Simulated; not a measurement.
# LaOF (P4/nmm): H_i (bond centre, by O), q = +1, part 2 of 2

How does the lattice of LaOF (P4/nmm) respond to H_i (bond centre, by O) at charge +1, and which states lie at the filling edge? The model is a cell of 48 host atoms with 1 H put in.

Plane-wave PAW DFT, LDA; relaxation and single points of a defect supercell at fixed charge in a uniform background.

So far: The structure; Relaxing the atoms, LDA.

### 3. Single point

Level of this step: plane-wave PAW DFT, LDA; single point of a charged defect supercell on the structure relaxed with LDA.

Defect states can disperse in a cell of this size, so the energy is taken again at a 2×2×2 shifted mesh, on the relaxed structure. This run also reports how far each state near the gap is spread.

The sampling is now a 2×2×2 shifted mesh.

Contents of qp1.point/input.yaml:

```yaml
crystal:
  checkpoint: "../qp1.relax_smeared.run"
  host: checkpoint
total_charge: 1
basis:
  ecutwfc: 420
  xc_grid: 2
hamiltonian:
  xc: lda
kpoints:
  mp_grid: { grid: [2, 2, 2], shift: [0.5, 0.5, 0.5] }
scf:
  occupations: { method: fermi_dirac, width: 0.01 }
  max_iter: 80
output:
  forces: true
  eigenvalues: true
  charged_corrections:
    epsilon: [3.78, 3.78, 3.33]
    static_epsilon: [17.99, 17.99, 12.96]
    defect_position: [0.375, 0.5, 0.803926]
  eigenstates: { localisation: true }
  populations: true
  band_densities: [{ bands: [v1, v1] }, { bands: [c1, c1] }]
  write_density: true
  write_potential: true
  volumetric_format: npy
checkpoint:
  write: "../qp1.point.run"
  compress: false
  write_wavefunctions: false
  write_every: 100000
```

On the command line:

```bash
dft run input.yaml --threads 4 --pin off --max-ram 7536MiB --backend cpu --events-out ev --progress --plain --runs-dir out
```

Numbers of over 12 decimals in the logs are rounded to 6 here.

The program printed:

```text
[...]
crystal.checkpoint: the structure is that of <dir>, a `relax` run, at its step 15: its result, under lda at a charge of 1 e; 49 atoms read, 0 with a starting moment; no density is read with it (checkpoint.read); crystal.structure_sha256 for this input is
La: projections on atomic orbitals take those of the free atom [Kr 4d10] 4f0 5s2 5p6 5d1 6s2, of charge +0.00 (hamiltonian.pseudopotentials.projection_atoms); the dataset's partial waves leave at most 1.9e-5 of an orbital's norm unspanned inside its sphere
[...]
Crystal: 49 atoms, lattice volume = 731.596 Å³
Basis set: ecut = 420 eV, 14327 PW (Γ), exchange–correlation on 108×108×160 points (8 copies of the dense FFT grid, shifted against one another)
Bands: 241, of which v1, the nominal top of the filled ones, is band 192 counted from 1 (191 counted from 0)
Symmetry: 1 space group operations
[...]
k-points: 4 of 8 (time reversal used)
[...]
SCF iter   1: F=—  HF=-118931.706733 eV  |F-HF|=—  |Δ(HF+E_count)|=         —  Δρ=1.24e-2  dr2=1.11e0  ethr=1.77e-3  ⟨swp⟩=8.0  Hψ=4225  notcnv=0  defer=3
[...]
SCF iter  10: F=-118931.447123 eV  HF=-118931.447123 eV  |F-HF|=5.91e-9  |Δ(HF+E_count)|=   5.03e-8  Δρ=1.55e-6  dr2=1.68e-8  ethr=2.60e-11  ⟨swp⟩=26.5  Hψ=10302  notcnv=0
SCF 1 converged in 10 iterations: F = -118931.447123 eV  dr2 = 1.68e-8
[...]
SCF converged after 10 iterations
Free energy (F): -118931.447123 eV
[...]
Internal energy: -118931.447123 eV  (E = F + TS)
E sigma→0 (E₀):  -118931.447123 eV
Fermi energy:    10.715249 eV
[...]
--- Forces (eV/Å), atoms counted from 1 ---
  atom   1  La     0.00135566     0.00237965    -0.07786560
  atom   2  La    -0.00041829     0.00481291     0.05927147
  [... 7 atoms left out ...]
  atom  10  O     -0.00534049    -0.01351729    -0.00138007
  [... 6 atoms left out ...]
  atom  17  F     -0.00240768     0.00038286     0.00207204
  [... 1 atom left out ...]
  atom  19  La     0.06396189     0.01979600    -0.06016425
  [... 1 atom left out ...]
  atom  21  O      0.00031886     0.01022613    -0.05443214
  atom  22  O     -0.01783119     0.01980181    -0.02637521
  [... 9 atoms left out ...]
  atom  32  La     0.00114873     0.02921881     0.11992705
  [... 9 atoms left out ...]
  atom  42  F     -0.00059576    -0.00397548    -0.00268760
  [... 1 atom left out ...]
  atom  44  La     0.00009929    -0.04072915     0.12720248
  atom  45  O     -0.00062509    -0.11269043    -0.07980369
  [... 3 atoms left out ...]
  atom  49  H     -0.00013813     0.07919430     0.03292708
  max |Σ_I F_I| component: 5.83e-5 eV/Å
[...]
F Makov-Payne    = n/a  (the rows are of the electrons' constant alone; dft place-levels tells what screens the charge)
[...]
--- Band table (eV) ---
[...]
[... further k-points left out ...]
--- Löwdin populations: 49 sites ---
  site symbol       q [e]
     0     La     10.0698
     1     La     10.0722
  [... 7 atoms left out ...]
     9      O      6.4812
  [... 6 atoms left out ...]
    16      F      7.3901
  [... 1 atom left out ...]
    18     La     10.0664
  [... 1 atom left out ...]
    20      O      6.4442
    21      O      6.5096
  [... 9 atoms left out ...]
    31     La     10.0239
  [... 9 atoms left out ...]
    41      F      7.4094
  [... 1 atom left out ...]
    43     La     10.0468
    44      O      6.5122
  [... 3 atoms left out ...]
    48      H      0.6338
  spilling = 0.002058 (of n_electrons = 384.000000)
--- Band densities, each state counted as filled ---
  window                                       electrons  max residual (eV)  cut levels
  bands: [v1, v1]                               2.000000             1.5e-9           0
  bands: [c1, c1]                               2.000000             4.4e-4           0
```

The job ended after 54 s (4 threads of Intel Xeon Platinum 8259CL at 2.50GHz (Skylake/Cascade Lake), shared host; peak memory 3.5 GiB).

Under LDA at a 2×2×2 shifted mesh the largest force component on this structure is 0.14 eV/Å, so it isn't at rest in these settings.

From eigenstates.tsv, first k-point; energies on the run's zero. The participation number counts the atoms that a state is spread over, of 49; bands count from 0.

```
spin  band  energy (eV)  occupation  participation  largest share on  share
both   186        8.197        2.00            9.7               O33   0.16
both   187        8.269        2.00            9.1                O9   0.17
both   188        8.393        2.00           10.3               O39   0.14
both   189        8.402        2.00           10.1               O16   0.14
both   190        8.405        2.00           11.4               O39   0.12
both   191        8.519        2.00           10.2               O40   0.12
both   192       12.910        0.00           17.5               H49   0.14
both   193       13.043        0.00           23.8              La32   0.08
both   194       13.115        0.00           31.2              La44   0.08
both   195       13.163        0.00           31.6              La44   0.09
both   196       13.198        0.00           29.2              La43   0.08
```

Under LDA at the first k-point of a 2×2×2 shifted mesh, the highest filled state is spread over 10 of 49 atoms, and the lowest empty one, 4.39 eV above it, is spread over 18 of 49 atoms.

Valence electrons by atom (Löwdin), nearest atoms first, with the excess over far atoms of the same element, which can also hold differences between inequivalent host sites (the log counts sites from 0):

| atom | distance from the centre (Å) | electrons | excess |
| --- | --- | --- | --- |
| O45 | 1.12 | 6.512 | 0.048 |
| H49 | 1.30 | 0.634 | - |
| La19 | 1.33 | 10.066 | 0.006 |
| O22 | 2.24 | 6.510 | 0.045 |
| O10 | 2.33 | 6.481 | 0.017 |
| F42 | 2.40 | 7.409 | 0.026 |
| La32 | 2.95 | 10.024 | -0.037 |
| La44 | 3.07 | 10.047 | -0.014 |

Smooth density of the highest filled band in the ac plane at fractional y = 0.500, through the centre, with atoms of La and O and F within 0.45 Å of it.

Values in Å⁻³, 13 rows by 16 columns, each cell a mean:
```
0.00 0.00 0.00 0.00 0.00 0.00 0.00 0.00 0.00 0.00 0.00 0.00 0.00 0.00 0.00 0.00
0.00 0.00 0.00 0.00 0.00 0.00 0.00 0.00 0.00 0.00 0.00 0.00 0.00 0.00 0.00 0.00
0.00 0.00 0.00 0.00 0.00 0.00 0.00 0.00 0.00 0.00 0.00 0.00 0.00 0.00 0.00 0.00
0.00 0.00 0.00 0.00 0.00 0.00 0.00 0.00 0.00 0.00 0.00 0.00 0.00 0.00 0.00 0.00
0.00 0.00 0.00 0.00 0.00 0.00 0.00 0.00 0.00 0.00 0.00 0.00 0.00 0.00 0.00 0.00
0.00 0.00 0.00 0.00 0.00 0.00 0.00 0.00 0.00 0.00 0.00 0.00 0.00 0.00 0.00 0.00
0.00 0.00 0.00 0.00 0.00 0.00 0.00 0.00 0.00 0.00 0.00 0.00 0.00 0.00 0.00 0.00
0.00 0.00 0.00 0.00 0.00 0.00 0.00 0.00 0.00 0.00 0.00 0.00 0.00 0.00 0.00 0.00
0.02 0.01 0.00 0.00 0.01 0.00 0.00 0.02 0.03 0.01 0.00 0.00 0.01 0.00 0.01 0.02
0.19 0.05 0.01 0.00 0.00 0.00 0.02 0.14 0.21 0.04 0.00 0.00 0.00 0.00 0.03 0.15
0.06 0.02 0.00 0.00 0.00 0.00 0.01 0.05 0.08 0.02 0.00 0.00 0.00 0.00 0.01 0.04
0.00 0.00 0.00 0.00 0.00 0.00 0.00 0.00 0.00 0.00 0.00 0.00 0.00 0.00 0.00 0.00
0.00 0.00 0.00 0.00 0.00 0.00 0.00 0.00 0.00 0.00 0.00 0.00 0.00 0.00 0.00 0.00
```
Columns run along a (8.0 Å), rows up along c (11.4 Å). Atoms in or near the plane, at fractional coordinates: La at (0.25, 0.36), O at (0.00, 0.25), F at (0.00, 0.00), La at (0.23, 0.87), O at (0.00, 0.75), F at (0.00, 0.50), La at (0.75, 0.36), O at (0.50, 0.25), F at (0.50, 0.00), La at (0.76, 0.87), O at (0.50, 0.76), F at (0.50, 0.50).

Smooth density of the lowest empty band in the ac plane at fractional y = 0.500, through the centre, with atoms of La and O and F within 0.45 Å of it.

Values in units of 1e-2 Å⁻³, 13 rows by 16 columns, each cell a mean:
```
0.1 0.0 0.1 0.4 0.6 0.1 0.0 0.9 1.6 0.1 0.1 0.4 0.6 0.1 0.0 0.0
0.0 0.1 1.1 5.5 5.6 0.9 0.2 0.1 0.1 0.1 0.4 3.7 6.6 2.3 0.3 0.0
0.2 0.1 0.4 1.2 1.5 0.5 0.3 3.2 5.0 0.6 0.3 1.2 1.5 0.6 0.2 0.1
0.4 0.1 0.1 0.1 0.2 0.1 0.1 1.9 3.5 0.2 0.1 0.2 0.2 0.1 0.0 0.2
0.0 0.1 0.1 0.1 0.1 0.1 0.1 0.1 0.2 0.1 0.1 0.1 0.1 0.1 0.1 0.0
0.0 0.0 0.1 0.1 0.1 0.1 0.0 0.0 0.0 0.0 0.1 0.1 0.1 0.1 0.0 0.0
0.2 0.1 0.0 0.0 0.0 0.0 0.0 0.2 0.2 0.0 0.0 0.0 0.0 0.0 0.0 0.2
0.0 0.0 0.0 0.1 0.1 0.0 0.0 0.0 0.0 0.0 0.0 0.1 0.1 0.0 0.0 0.0
0.0 0.0 0.0 0.2 0.2 0.0 0.0 0.0 0.0 0.0 0.0 0.1 0.2 0.1 0.0 0.0
0.0 0.0 0.0 0.0 0.0 0.0 0.0 0.0 0.0 0.0 0.0 0.0 0.0 0.0 0.0 0.0
0.0 0.0 0.0 0.0 0.0 0.0 0.0 0.0 0.0 0.0 0.0 0.0 0.0 0.0 0.0 0.0
0.0 0.0 0.0 0.0 0.0 0.0 0.0 0.0 0.0 0.0 0.0 0.0 0.0 0.0 0.0 0.0
0.4 0.0 0.0 0.0 0.1 0.0 0.0 0.6 1.1 0.1 0.0 0.0 0.1 0.0 0.0 0.2
```
Columns run along a (8.0 Å), rows up along c (11.4 Å). Atoms in or near the plane, at fractional coordinates: La at (0.25, 0.36), O at (0.00, 0.25), F at (0.00, 0.00), La at (0.23, 0.87), O at (0.00, 0.75), F at (0.00, 0.50), La at (0.75, 0.36), O at (0.50, 0.25), F at (0.50, 0.00), La at (0.76, 0.87), O at (0.50, 0.76), F at (0.50, 0.50).

Electrostatic potential energy in the ac plane at fractional y = 0.500, through the centre, with atoms of La and O and F within 0.45 Å of it. With pseudopotentials it is smooth inside the atoms' cores, unlike the true potential.

Values in eV, 13 rows by 16 columns, each cell a mean:
```
-11   4   0 -10 -10   2   9  -9 -14   5   6  -6 -12  -4   6  -6
 11   3 -26 -23 -26 -22   4  11  12   8 -11 -31 -18 -32  -5  10
-12   2  -7 -21 -20  -5   6 -11 -16   3   1 -17 -22 -14   3  -7
-21   3  12  10  10  12  10 -14 -19   4  12  11  10  12  10 -15
 13  13  14  14  14  14  13  13  13  13  14  14  14  14  14  13
  1  11  14  13  13  14  13   2  -1  11  14  13  13  14  13   4
-30   0  11   9   8  10   9 -24 -30   0  11   8   8  10   8 -23
 10   9  -7 -24 -25 -14   5  11  10   9  -6 -24 -24 -15   6  10
 10   7 -17 -28 -22 -26   2  10  10   7 -17 -28 -22 -27   2  10
-30  -1   7  -2  -4   4   7 -24 -30   0   7  -2  -5   4   7 -23
  1  11  14  13  13  13  13   4   0  12  14  13  13  13  13   4
 13  13  14  14  14  14  13  13  13  13  14  14  14  14  13  13
-23   3  12  12  12  13  11 -13 -19   5  13  12  12  12  10 -16
```
Columns run along a (8.0 Å; values clipped at the 3rd and 97th percentile), rows up along c (11.4 Å). Atoms in or near the plane, at fractional coordinates: La at (0.25, 0.36), O at (0.00, 0.25), F at (0.00, 0.00), La at (0.23, 0.87), O at (0.00, 0.75), F at (0.00, 0.50), La at (0.75, 0.36), O at (0.50, 0.25), F at (0.50, 0.00), La at (0.76, 0.87), O at (0.50, 0.76), F at (0.50, 0.50).

From the caveats of place-levels on the LDA run of this state at a 2×2×2 shifted mesh, each cut to its opening words:

- charge +1: it parts from the run at its places by a charge that spreads by about 2.6 Å along one vector (1.4 Å or more is wide), by its potential at epsilon [3.78, 3.78, [...]
- charge +1: its displacements don't fall off away from the defect: farther atoms stand 0.029 Å off the host's places

### 4. What came out

| Quantity | Value |
| --- | --- |
| charge | +1 |
| total moment | none, the run has no spin polarisation |
| energy gained in the first finished relaxation of this state as set up | 16.21 eV, from the start as set up |
| largest displacement from the places given at the start | 1.31 Å |
| neighbours of H49 | O 0.98, O 2.30, O 2.31, F 2.35, La 2.36, La 2.42, La 2.42 Å |
| highest filled state at the first k-point | spread over 10 of 49 atoms |
| lowest empty state at the first k-point | 4.39 eV above it, spread over 18 of 49 atoms |

**Reading.** At charge +1 the cell relaxes by 16.21 eV from its start (a figure that depends in part on that start) in its first finished relaxation; after the last one (LDA) atoms stand up to 1.31 Å from the places given at the start; at the first k-point the highest filled state is spread over 10 of 49 atoms and the lowest empty one lies 4.39 eV above it. place-levels (LDA) holds charge +1 at 0 μB. The energy fell by 16.215 eV from the randomly displaced start; against the sites as typed, H49 ends farthest off, by 1.31 Å, once the mean shift is taken out. H49 ends 1.30 Å from where it was put, so the defect's name tells the start alone. Against a neutral run at the same places, place-levels reads the difference in charge as wide (2.60 Å where it is widest against the cell, wide from 1.39 Å); the carrier so read can be that of either run. Keep in mind: the images are only 8.0 Å apart; LDA makes the gap too small and tends to spread out bound carriers; spin–orbit coupling, which can matter with heavy atoms, is left out; force components of up to 0.14 eV/Å remain in a run at the final settings.

[Logs are printed without paths, hosts, clocks, repeated set-up lines and the standing remarks that a program may print on its own settings, such as how far it seeks lower states.]

[Hosts, paths, dates, database ids (printed as entryN), source tags and the programs' standing remarks are cut or masked in the printed files.]

[A defect's name tells the site on which it was built; relaxed atoms can leave that site.]

[For some hosts the program warned that the k-mesh of the response run may be too coarse for force constants and the static dielectric constant; such warnings are not shown here.]
